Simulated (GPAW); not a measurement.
# A resonance of the O K edge of MgO (Periclase, Fm-3m) against bond length

The cell was scaled uniformly, with the atoms at fixed fractional places, and the O K spectrum of atom 2 (6 Mg at 2.11 Å (octahedral, site symmetry m-3m) at V × 1) was computed each time (GPAW, RPBE, full core hole (charged cell), 16-atom cell with 6.0 Å between holes, 5×5×5 k points, dipole transitions, Gaussian full width 0.9 eV up to 4 eV, rising linearly to 3.5 eV at 25 eV). One of the maxima over 12 eV that can be followed through the series is drawn at random; its energy counts from each run's own zero, the lowest empty level, and is refined by a parabola through three grid points.

| volume | nearest distance R (Å) | maximum (eV) |
| --- | --- | --- |
| V × 0.94 | 2.065 | 13.47 |
| V × 0.97 | 2.087 | 13.32 |
| V × 1 | 2.108 | 13.18 |
| V × 1.03 | 2.129 | ? |
| V × 1.06 | 2.150 | 12.91 |

The database entry behind the starting cell differs from later determinations by our own check (about 0.1 % long), so it need not match the best structure at ambient conditions.

Question: A scattering resonance should follow E = a + b/R². Fit this to the given rows and predict the maximum at V × 1.03.

With x = 1/R²: 0.23451, 0.22959, 0.22504 and 0.21633 Å⁻², mean 0.22637; the mean of E is 13.220 eV. Σ(x − x̄)(E − Ē) = 0.005523 and Σ(x − x̄)² = 0.0001792, so b = 30.8 eV Å² and a = 13.220 − 30.8 × 0.22637 = 6.24 eV. The line passes the given rows within 0.00 eV. At R = 2.129 Å, x = 0.22062 and E = 13.04 eV. The run gives 13.04 eV: the interpolation misses by +0.00 eV, against a total move of 0.56 eV over the series. The offset a shouldn't be read as the rule's energy origin: the zero itself moves with volume. Over so small a range of R any smooth trend fits this form. The holes are only 6.0 Å apart, so the shape is probably not converged with cell size; no larger cell was run here. The mesh is coarse (0.26 Å⁻¹ between points), so small maxima may be mesh ripples.

Wall times in the study that this comes from, which may hold more runs than are used here (GPAW, RPBE, MgO, cutoff 500 eV), all on 4 MPI ranks of Intel Xeon Gold 6455B (Sapphire Rapids), shared host:

| run | atoms | k-mesh | spectrum's k-mesh | empty bands | core hole | wall time |
| --- | --- | --- | --- | --- | --- | --- |
| SCF | 2 | 10×10×10 | – | – | – | 4.8 s |
| core-level spectrum | 16 | 4×4×4 | 5×5×5 | 92 | FCH | 41 s |
| core-level spectrum | 16 | 4×4×4 | 5×5×5 | 87 | FCH | 40 s |
| core-level spectrum | 16 | 4×4×4 | 5×5×5 | 90 | FCH | 36 s |
| core-level spectrum | 16 | 4×4×4 | 5×5×5 | 95 | FCH | 40 s |
| core-level spectrum | 16 | 4×4×4 | 5×5×5 | 97 | FCH | 45 s |

[Hosts, paths, dates, database ids (printed as entryN), source tags and the programs' standing remarks are cut or masked in the printed files.]

[Lists of maxima count a maximum above −3 eV only where it reaches 4 % of the highest in the window and stands out from its surroundings by 2 % of it (1.5 % where it reaches 55 %); shoulders and weaker maxima are passed over, and of the rest the first, up to two pre-edge ones and the few strongest are named.]
